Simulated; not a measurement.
## What other settings do to the phonons of YS (Fm-3m)

Which inputs matter for the phonons of YS (Fm-3m), and which break the run?

Method: DFT PBEsol, scalar-relativistic, plane waves, norm-conserving pseudopotentials.

## (1) Starting point

The structure is cubic, space group Fm-3m (No. 225). The conventional cell has a = 5.459 Å, b = 5.459 Å, c = 5.459 Å, α = 90.00°, β = 90.00°, γ = 90.00°. Nearest to Y lie 6 S at 2.73 Å. Nearest to S lie 6 Y at 2.73 Å. Farther neighbours and most contacts between anions are not listed.

As a file:

```cif
data_structure
_symmetry_space_group_name_H-M 'Fm-3m'
_symmetry_Int_Tables_number 225
_cell_length_a 5.4594
_cell_length_b 5.4594
_cell_length_c 5.4594
_cell_angle_alpha 90.000
_cell_angle_beta 90.000
_cell_angle_gamma 90.000
_cell_volume 162.72
loop_
_atom_site_label
_atom_site_type_symbol
_atom_site_symmetry_multiplicity
_atom_site_Wyckoff_symbol
_atom_site_fract_x
_atom_site_fract_y
_atom_site_fract_z
_atom_site_occupancy
Y1 Y 4 b 0.50000 0.00000 0.00000 1
S1 S 4 a 0.00000 0.00000 0.00000 1
```

## (2) Linear response at the zone centre

The cell comes from relaxations at this level that are not shown. The zone centre is the only wavevector solved here; it holds the modes that light can see, as far as symmetry allows. No field response is asked, since the mesh shows no gap.

File input.yaml:

```yaml
crystal:
  lattice:
    - [0.0, 2.7296872572, 2.7296872572]
    - [2.7296872572, 0.0, 2.7296872572]
    - [2.7296872572, 2.7296872572, 0.0]
  atoms:
    - { symbol: "Y", position: [0.5, 0.5, 0.5] }
    - { symbol: S, position: [0.0, 0.0, 0.0] }
kpoints:
  mp_grid: { grid: [16, 16, 16] }
hamiltonian:
  xc: pbesol
  pseudopotentials: { kind: nc }
scf:
  occupations: { method: methfessel_paxton, width: 0.2 }
output:
  eigenvalues: true
phonons:
  method: dfpt
```

Launch:

```sh
$ dft run input.yaml --threads 4 --pin off --max-ram 7168MiB --backend cpu --events-out ev --progress --plain --runs-dir out
```

Numbers of over 12 decimals in the logs are rounded to 6 here.

Output:

```text
Engine: dft, aarch64-unknown-linux-gnu
Pseudopotentials: kind: nc
Pseudopotential: Y, nc, valence charge 11, recommended cutoff 979.609905 eV (normal), Y.nc.paw (PseudoDojo's, or run here from an input of PseudoDojo's: the run reads no file of this project's for it)
Pseudopotential: S, nc, valence charge 6, recommended cutoff 707.496042 eV (normal), S.nc.paw (PseudoDojo's, or run here from an input of PseudoDojo's: the run reads no file of this project's for it)
Functional definition: PBEsol
  exchange = pbesol_x
  correlation = pbesol_c
Crystal: 2 atoms, lattice volume = 40.679 Å³
Basis set: ecut = 979.609905 eV, 2741 PW (Γ), exchange–correlation on 80×80×80 points (8 copies of the dense FFT grid, shifted against one another)
Bands: 13, of which v1, the nominal top of the filled ones, is band 9 counted from 1 (8 counted from 0)
Symmetry: 48 space group operations
k-points: 349 of 4096 (irreducible under 8 space group operations, time reversal used)
Non-local potential: Y, projectors of the file, l = 0: 2, l = 1: 2, l = 2: 2
Non-local potential: S, projectors of the file, l = 0: 2, l = 1: 2, l = 2: 2
Initial density: superposition of atomic densities (chi_scale 0.1, normalization cell, long waves kept (reshape's long-wave potential 0.00 eV rms))
Initial wavefunctions: pseudopotential atomic-orbital guess
Functional: x = pbesol(κ = 0.804, μ = 0.123457), c = pbesol(β = 0.046)
SCF iter   1: F=—  HF=-1413.886493 eV  |F-HF|=—  |Δ(HF+E_count)|=         —  Δρ=2.50e-2  dr2=2.88e-1  ethr=3.10e-3  ⟨swp⟩=6.6  Hψ=67521  notcnv=0
automatic band count: the SCF goes on with 17 bands, as 13 were too few: the levels above may hold too much charge
preconditioner: auto → Kerker (q_TF=auto, 2.359 Å⁻¹)  [metal: Δε(μ)=0.017 eV  Ē_g=11.534 eV  σ=0.200 eV  W_gap=0.07  n_scr=14 (ndim 8)  ℏωp=17.5 eV  f_vac=0.000  D(μ)=0.84/eV (n_scr^D=0)]
SCF iter   2: F=—  HF=-1413.817669 eV  |F-HF|=—  |Δ(HF+E_count)|=   6.88e-2  S|Δr|=    0.00e0  Δρ=1.23e-2  dr2=6.68e-2  ethr=1.69e-3  ⟨swp⟩=1.0  Hψ=8727  notcnv=0  defer=5
SCF iter   3: F=—  HF=-1413.798523 eV  |F-HF|=—  |Δ(HF+E_count)|=   1.91e-2  S|Δr|=    0.00e0  Δρ=2.78e-3  dr2=4.11e-3  ethr=3.93e-4  ⟨swp⟩=2.5  Hψ=7097  notcnv=0  defer=7
SCF iter   4: F=—  HF=-1413.797657 eV  |F-HF|=—  |Δ(HF+E_count)|=   8.67e-4  S|Δr|=    0.00e0  Δρ=6.23e-4  dr2=1.07e-4  ethr=2.42e-5  ⟨swp⟩=2.6  Hψ=7762  notcnv=0  defer=7
SCF iter   5: F=—  HF=-1413.797642 eV  |F-HF|=—  |Δ(HF+E_count)|=   1.45e-5  S|Δr|=    0.00e0  Δρ=1.83e-4  dr2=9.61e-6  ethr=6.29e-7  ⟨swp⟩=2.5  Hψ=7915  notcnv=0  defer=7
SCF iter   6: F=—  HF=-1413.797646 eV  |F-HF|=—  |Δ(HF+E_count)|=   3.91e-6  S|Δr|=    0.00e0  Δρ=2.77e-5  dr2=2.34e-7  ethr=5.65e-8  ⟨swp⟩=2.5  Hψ=7666  notcnv=0  defer=7
SCF iter   7: F=—  HF=-1413.797646 eV  |F-HF|=—  |Δ(HF+E_count)|=   6.57e-8  S|Δr|=    0.00e0  Δρ=3.59e-6  dr2=4.27e-9  ethr=1.38e-9  ⟨swp⟩=2.5  Hψ=8863  notcnv=0  defer=1011
SCF iter   8: F=—  HF=-1413.797646 eV  |F-HF|=—  |Δ(HF+E_count)|=  5.08e-10  S|Δr|=    0.00e0  Δρ=2.86e-7  dr2=2.49e-11  ethr=2.51e-11  ⟨swp⟩=2.3  Hψ=7687  notcnv=0  defer=1011
SCF iter   9: F=-1413.797646 eV  HF=-1413.797646 eV  |F-HF|=4.55e-13  |Δ(HF+E_count)|=  9.09e-12  S|Δr|=    0.00e0  Δρ=2.90e-8  dr2=1.77e-13  ethr=1.00e-12  ⟨swp⟩=13.4  Hψ=39111  notcnv=0
SCF 1 converged in 9 iterations: F = -1413.797646 eV  dr2 = 1.77e-13
DFPT response loops at Γ: preconditioner auto → Kerker (q_TF=auto, 2.359 Å⁻¹) (partly filled bands, converged f_vac=0.000); β = 1.00, the filter's whole step (`scf.mixing.beta` (0.50) is not read by the response loops under this deck's `scf.mixing.preconditioner`; to damp them name `kerker` or `kerker_dos`, under which they read `scf.mixing.beta`, and type it under 1.00, their step now; both keys bind the ground state too); Broyden in place of MSR1
SCF converged after 9 iterations
Stability not checked: this state was not tested for a lower state beside it, because cold or Methfessel-Paxton smearing, or corrected tetrahedra, fill the levels in a way that the test cannot read (fill_not_monotonic; see scf.lower_state_search)
Free energy (F): -1413.797646 eV
Harris-Foulkes:  -1413.797646 eV  (|F-HF|=4.55e-13)
Internal energy: -1413.798271 eV  (E = F + TS)
E sigma→0 (E₀):  -1413.797802 eV
Entropy (-TS):   0.000625 eV (0.312 meV/atom)
Fermi energy:    12.691719 eV
--- Per-component energies (eV) ---
  E_band       = -71.350369
  E_kinetic    = 423.776121
  E_local      = -727.720848  (includes V_loc(G=0)·N_el)
  E_nonlocal   = 156.097849
  E_hartree    = 177.122338
  E_xc         = -304.068318
  E_vxc        = -277.748162  (∫ρ·V_xc dr)
  E_ewald      = -1139.005414
  E_smearing   = 0.000625  (= −TS)
  E_closure    = -0.000000  (closes the sum)
  Σ components = -1413.797646   (vs F -1413.797646, Δ=0.00e0)
--- Band table (eV; the first three rows and the last of 349) ---
  k-point 0: bands = [... 5 lower, 9.3065, 9.3065, 9.3065, 12.4769, 12.4769, 12.4769, 13.3352, 13.3352, ... 4 higher]
  k-point 1: bands = [... 5 lower, 9.0615, 9.1789, 9.1789, 12.5360, 12.5621, 12.5621, 13.5287, 13.5287, ... 4 higher]
  k-point 2: bands = [... 5 lower, 8.4745, 8.8665, 8.8665, 12.6465, 12.7923, 12.7923, 14.0601, 14.0601, ... 4 higher]
  k-point 348: bands = [... 5 lower, 7.1982, 7.4640, 7.4640, 13.5425, 13.5425, 15.5299, 16.1980, 16.6303, ... 4 higher]
--- Phonons (Γ-DFPT): 2 representative perturbations + reference, on 349 of 4096 k-points (Σ response iterations 6) ---
  k mesh reduced under 8 symmetry operations, with k and −k counted as one. Each operation leaves every solved perturbation unchanged. A smaller set is not used because it would not reduce the number of displacements times k-points to solve
  ASR residual: 5.310e-6 → 0.000e0 eV/Å²; symmetrization residual: 3.229e-6 eV/Å²
  ASR residual per site (eV/Å²): 5.31e-6 1.79e-6
  Γ frequencies (cm⁻¹): 0.00 0.00 0.00 299.33 299.33 299.33
  non-analytic LO–TO correction: not included (Born effective charges unavailable; polar crystals: no LO–TO splitting at Γ)
```

It took 43 s on 4 threads of Arm Neoverse V1, shared host; peak memory 1.8 GiB.

This step gave:

```yaml
volume_per_atom: 20.34 Å³
gap_on_the_k_mesh: 0 eV
sum_rule_residual_before_enforcement: 5.31e-6 eV/Å²
point_group: m-3m
highest_optical_mode_at_the_zone_centre_no_lo_to_term: 299.3 cm⁻¹
lowest_optical_zone_centre_mode: 299.3 cm⁻¹
```

Patterns of degenerate modes are one choice out of their space. The modes at Γ (shares of kinetic energy by element, %):

```
mode  frequency (cm⁻¹)  symmetry  Y %  S %
   1               0.0  acoustic   73   27
   2               0.0  acoustic   73   27
   3               0.0  acoustic   73   27
   4             299.3       T1u   27   73
   5             299.3       T1u   27   73
   6             299.3       T1u   27   73
```

Displacements in mode 6 (299.3 cm⁻¹), the largest set to 1:
```
Y1   0.00 -0.36  0.00
S2   0.00  1.00  0.00
```

Before it was imposed, the acoustic sum rule was missed by 5.3e-6 eV/Å². Small misses are needed for a sound result but don't prove that mesh and cutoff are converged. The lowest optical mode is real, 299 cm⁻¹.

## (3) Test: the unrelaxed cell

The change under test: the unrelaxed cell. Away from rest the second derivatives are not those of a minimum. Against the base run the input also has a 2×2×2 q mesh and a cap on SCF iterations.

File input.yaml:

```yaml
crystal:
  lattice:
    - [0.0, 2.74365, 2.74365]
    - [2.74365, 0.0, 2.74365]
    - [2.74365, 2.74365, 0.0]
  atoms:
    - { symbol: "Y", position: [0.5, 0.5, 0.5] }
    - { symbol: S, position: [0.0, 0.0, 0.0] }
kpoints:
  mp_grid: { grid: [16, 16, 16] }
hamiltonian:
  xc: pbesol
  pseudopotentials: { kind: nc }
scf:
  occupations: { method: methfessel_paxton, width: 0.2 }
  max_iter: 70
output:
  eigenvalues: true
phonons:
  method: dfpt
  qmesh: [2, 2, 2]
  temperatures: { t_max: 1000, t_step: 50 }
  qpath:
    path:
      - [[0.0, 0.0, 0.0], [0.5, 0.0, 0.5], [0.625, 0.25, 0.625]]
      - [[0.375, 0.375, 0.75], [0.0, 0.0, 0.0], [0.5, 0.5, 0.5], [0.5, 0.25, 0.75], [0.5, 0.0, 0.5]]
    npoints: 10
```

Output:

```text
[...]
Crystal: 2 atoms, lattice volume = 41.306 Å³
Basis set: ecut = 979.609905 eV, 2891 PW (Γ), exchange–correlation on 80×80×80 points (8 copies of the dense FFT grid, shifted against one another)
Bands: 13, of which v1, the nominal top of the filled ones, is band 9 counted from 1 (8 counted from 0)
Symmetry: 48 space group operations
k-points: 145 of 4096
[...]
SCF iter   1: F=—  HF=-1413.883730 eV  |F-HF|=—  |Δ(HF+E_count)|=         —  Δρ=2.49e-2  dr2=2.91e-1  ethr=3.10e-3  ⟨swp⟩=6.6  Hψ=27934  notcnv=0
[...]
SCF iter   9: F=-1413.794603 eV  HF=-1413.794603 eV  |F-HF|=2.27e-13  |Δ(HF+E_count)|=  1.09e-11  S|Δr|=    0.00e0  Δρ=2.81e-8  dr2=1.65e-13  ethr=1.00e-12  ⟨swp⟩=13.3  Hψ=16172  notcnv=0
SCF 1 converged in 9 iterations: F = -1413.794603 eV  dr2 = 1.65e-13
phonons: the bands overlap, so this run is a metal and interpolates without the dipole-dipole term. If the crystal is really an insulator or semiconductor, its LO-TO splitting is missing
NSCF: frozen V_eff on 145 k-points
[...]
DFPT response loops at q = (0, 0, 0) (fractional): preconditioner auto → Kerker (q_TF=auto, 2.353 Å⁻¹) (partly filled bands, converged f_vac=0.000); β = 1.00, the filter's whole step (`scf.mixing.beta` (0.50) is not read by the response loops under this deck's `scf.mixing.preconditioner`; to damp them name `kerker` or `kerker_dos`, under which they read `scf.mixing.beta`, and type it under 1.00, their step now; both keys bind the ground state too); Broyden in place of MSR1
[...]
SCF converged after 9 iterations
[...]
Free energy (F): -1413.794603 eV
[...]
Internal energy: -1413.795250 eV  (E = F + TS)
E sigma→0 (E₀):  -1413.794765 eV
Entropy (-TS):   0.000646 eV (0.323 meV/atom)
Fermi energy:    12.490202 eV
[...]
--- Band table (eV; the first three rows and the last of 145) ---
  k-point 0: bands = [... 5 lower, 9.0945, 9.0945, 9.0945, 12.2846, 12.2846, 12.2846, 13.1264, 13.1264, ... 4 higher]
  k-point 1: bands = [... 5 lower, 8.8529, 8.9712, 8.9712, 12.3411, 12.3681, 12.3681, 13.3146, 13.3146, ... 4 higher]
  k-point 2: bands = [... 5 lower, 8.2740, 8.6682, 8.6682, 12.4455, 12.5941, 12.5941, 13.8328, 13.8328, ... 4 higher]
  k-point 144: bands = [... 5 lower, 7.0259, 7.2709, 7.2709, 13.3237, 13.3237, 15.2637, 15.9044, 16.3448, ... 4 higher]
--- Phonons (Γ-DFPT): 2 representative perturbations + reference (Σ response iterations 5) ---
  ASR residual: 2.167e-5 → 0.000e0 eV/Å²; symmetrization residual: 2.050e-6 eV/Å²
  ASR residual per site (eV/Å²): 2.17e-5 9.63e-6
  Γ frequencies (cm⁻¹): 0.00 0.00 0.00 290.77 290.77 290.77
--- Phonons (arbitrary-q DFPT): 3 irreducible q on the 2×2×2 mesh ---
  q = [0.0000, 0.0000, 0.0000] (star 1, of the zone-centre solve; hermiticity 5.60e-7, symmetrization 1.16e-14): -0.00 0.00 0.00 290.77 290.77 290.77
  q = [0.0000, 0.0000, -0.5000] (star 4, 2 solved perturbations on 1098 of 4096 k-point pairs; hermiticity 2.99e-9, symmetrization 1.49e-9, the responses' own estimated error 9.9e-5 eV/Å²): 85.96 138.48 138.48 271.05 271.05 290.50
  q = [0.0000, -0.5000, -0.5000] (star 3, 4 solved perturbations in 1940 linear systems a pass and spin channel, the states on 621 of 4096 k-point pairs; hermiticity 3.24e-7, symmetrization 5.00e-8, the responses' own estimated error 1.0e-4 eV/Å²): 96.54 96.54 104.37 284.41 284.41 289.64
  sum rule: each row above includes the acoustic sum rule's correction from the zone centre's row sums; it moved no ω² by more than (0.29 cm⁻¹)²
  mesh force constants: q→R imaginary residual 4.10e-17; ASR residual 2.167e-5 → 0.000e0 eV/Å²; symmetrization residual 8.882e-15 eV/Å²
  interpolated dispersion: 62 rows × 6 modes
  density of states and harmonic sums: on the 20×20×20 q-mesh, interpolated from the force constants of a 2×2×2 supercell (no non-analytic term)
  largest difference from the sums on the solved wave vectors: F 8.29e-2 eV, S 1.15e-4 and C_V 3.23e-5 eV/K
  zero-point energy: 0.071848 eV/cell   skipped modes (ω ≤ 0): 3   left out of the sums: 6.25e-5 of the cell's modes: C_V's classical limit lies that fraction below 3 k_B per atom; for a crystal, a wire or a layer, F and S can be off by more, and a phonons.interpolated_qmesh denser along its periods is the remedy for the sampling
```

Wall time 2.3 min (4 threads); peak memory 4.1 GiB; 8.8 min of CPU time.

The run finished. A setting was moved off its sound value on purpose, so it serves as a test and not as the result.

The fault put into the input: phonons at the unrelaxed input cell.

## (4) Test: SCF threshold 1e-07 eV

The change under test: SCF threshold 1e-07 eV. Left out, the threshold of a response run is 1e-10 eV or tighter, since second derivatives need a tighter ground state than energies do; the typed value is looser. Against the base run the input also has a 2×2×2 q mesh.

input.yaml, the sections that differ from step 3:

```yaml
crystal:
  lattice:
    - [0.0, 2.7296872572, 2.7296872572]
    - [2.7296872572, 0.0, 2.7296872572]
    - [2.7296872572, 2.7296872572, 0.0]
  atoms:
    - { symbol: "Y", position: [0.5, 0.5, 0.5] }
    - { symbol: S, position: [0.0, 0.0, 0.0] }
scf:
  occupations: { method: methfessel_paxton, width: 0.2 }
  convergence: { dr2_threshold: 1.0e-07 }
# kpoints, hamiltonian, output, phonons: as in step 3
```

Output:

```text
[...]
Crystal: 2 atoms, lattice volume = 40.679 Å³
Basis set: ecut = 979.609905 eV, 2741 PW (Γ), exchange–correlation on 80×80×80 points (8 copies of the dense FFT grid, shifted against one another)
Bands: 13, of which v1, the nominal top of the filled ones, is band 9 counted from 1 (8 counted from 0)
Symmetry: 48 space group operations
k-points: 145 of 4096
[...]
SCF iter   1: F=—  HF=-1413.886498 eV  |F-HF|=—  |Δ(HF+E_count)|=         —  Δρ=2.50e-2  dr2=2.88e-1  ethr=3.10e-3  ⟨swp⟩=6.6  Hψ=27978  notcnv=0
[...]
SCF iter   7: F=-1413.797646 eV  HF=-1413.797646 eV  |F-HF|=1.81e-9  |Δ(HF+E_count)|=   2.65e-8  S|Δr|=    0.00e0  Δρ=3.77e-6  dr2=4.33e-9  ethr=5.88e-10  ⟨swp⟩=16.0  Hψ=19920  notcnv=0
SCF 1 converged in 7 iterations: F = -1413.797646 eV  dr2 = 4.33e-9
[...]
SCF converged after 7 iterations
[...]
Free energy (F): -1413.797646 eV
[...]
Internal energy: -1413.798271 eV  (E = F + TS)
E sigma→0 (E₀):  -1413.797802 eV
Entropy (-TS):   0.000625 eV (0.312 meV/atom)
Fermi energy:    12.691706 eV
[...]
--- Band table (eV; the first three rows and the last of 145) ---
  k-point 0: bands = [... 5 lower, 9.3065, 9.3065, 9.3065, 12.4769, 12.4769, 12.4769, 13.3351, 13.3351, ... 4 higher]
  k-point 1: bands = [... 5 lower, 9.0615, 9.1789, 9.1789, 12.5360, 12.5621, 12.5621, 13.5286, 13.5286, ... 4 higher]
  k-point 2: bands = [... 5 lower, 8.4745, 8.8665, 8.8665, 12.6465, 12.7923, 12.7923, 14.0601, 14.0601, ... 4 higher]
  k-point 144: bands = [... 5 lower, 7.1982, 7.4640, 7.4640, 13.5425, 13.5425, 15.5299, 16.1979, 16.6302, ... 4 higher]
[...]
ASR residual: 7.529e-3 → 0.000e0 eV/Å²; symmetrization residual: 1.493e-7 eV/Å²
  ASR residual per site (eV/Å²): 7.53e-3 3.40e-4
  Γ frequencies (cm⁻¹): 0.00 0.00 0.00 299.33 299.33 299.33
--- Phonons (arbitrary-q DFPT): 3 irreducible q on the 2×2×2 mesh ---
[...]
interpolated dispersion: 62 rows × 6 modes
[...]
```

Run time: 3.6 min. Hardware: 4 threads; peak memory 3.7 GiB.

This step gave:

- sum-rule residual before enforcement: 0.007529 eV/Å²
- lowest frequency on the path: 0 cm⁻¹
- highest frequency on the path or at a solved wavevector: 303.7 cm⁻¹
- mean frequency: 198.8 cm⁻¹
- Debye temperature (second moment): 408 K
- logarithmic mean frequency: 173 cm⁻¹
- lowest mode on the q mesh (acoustic modes at Γ apart): 93.48 cm⁻¹
- zero-point energy per atom: 36.96 meV
- heat capacity at 300 K: 22.82 J/(mol atoms K)
- vibrational entropy at 300 K: 30.70 J/(mol atoms K)
- edges of the widest gap between branches, on path and mesh: 152.6, 271 cm⁻¹

Frequencies (cm⁻¹) solved at each irreducible wavevector; negative means imaginary. Frequencies by wavevector, by row:

```
q in reciprocal lattice units  star  mode 1  mode 2  mode 3  mode 4  mode 5  mode 6
                        0 0 0     1       0       0       0   299.3   299.3   299.3
                     0 0 -0.5     4    93.5     143     143   278.1   278.1   297.7
                  0 -0.5 -0.5     3    97.4    97.4   106.1   293.2   293.2   298.6
```

Patterns of degenerate modes are one choice out of their space. The modes at Γ (shares of kinetic energy by element, %):

```
mode  frequency (cm⁻¹)  symmetry  Y %  S %
   1               0.0  acoustic   73   27
   2               0.0  acoustic   73   27
   3               0.0  acoustic   73   27
   4             299.3       T1u   26   74
   5             299.3       T1u   26   74
   6             299.3       T1u   27   73
```

With SCF threshold 1e-07 eV the modes at Γ move by less than 0.1 cm⁻¹.

(Continued in part 2 of 2.)

[Logs are printed without paths, hosts, clocks, repeated set-up lines and the standing remarks that a program may print on its own settings, such as how far it seeks lower states.]

[Hosts, paths, dates, database ids (printed as entryN), source tags and the programs' standing remarks are cut or masked in the printed files.]
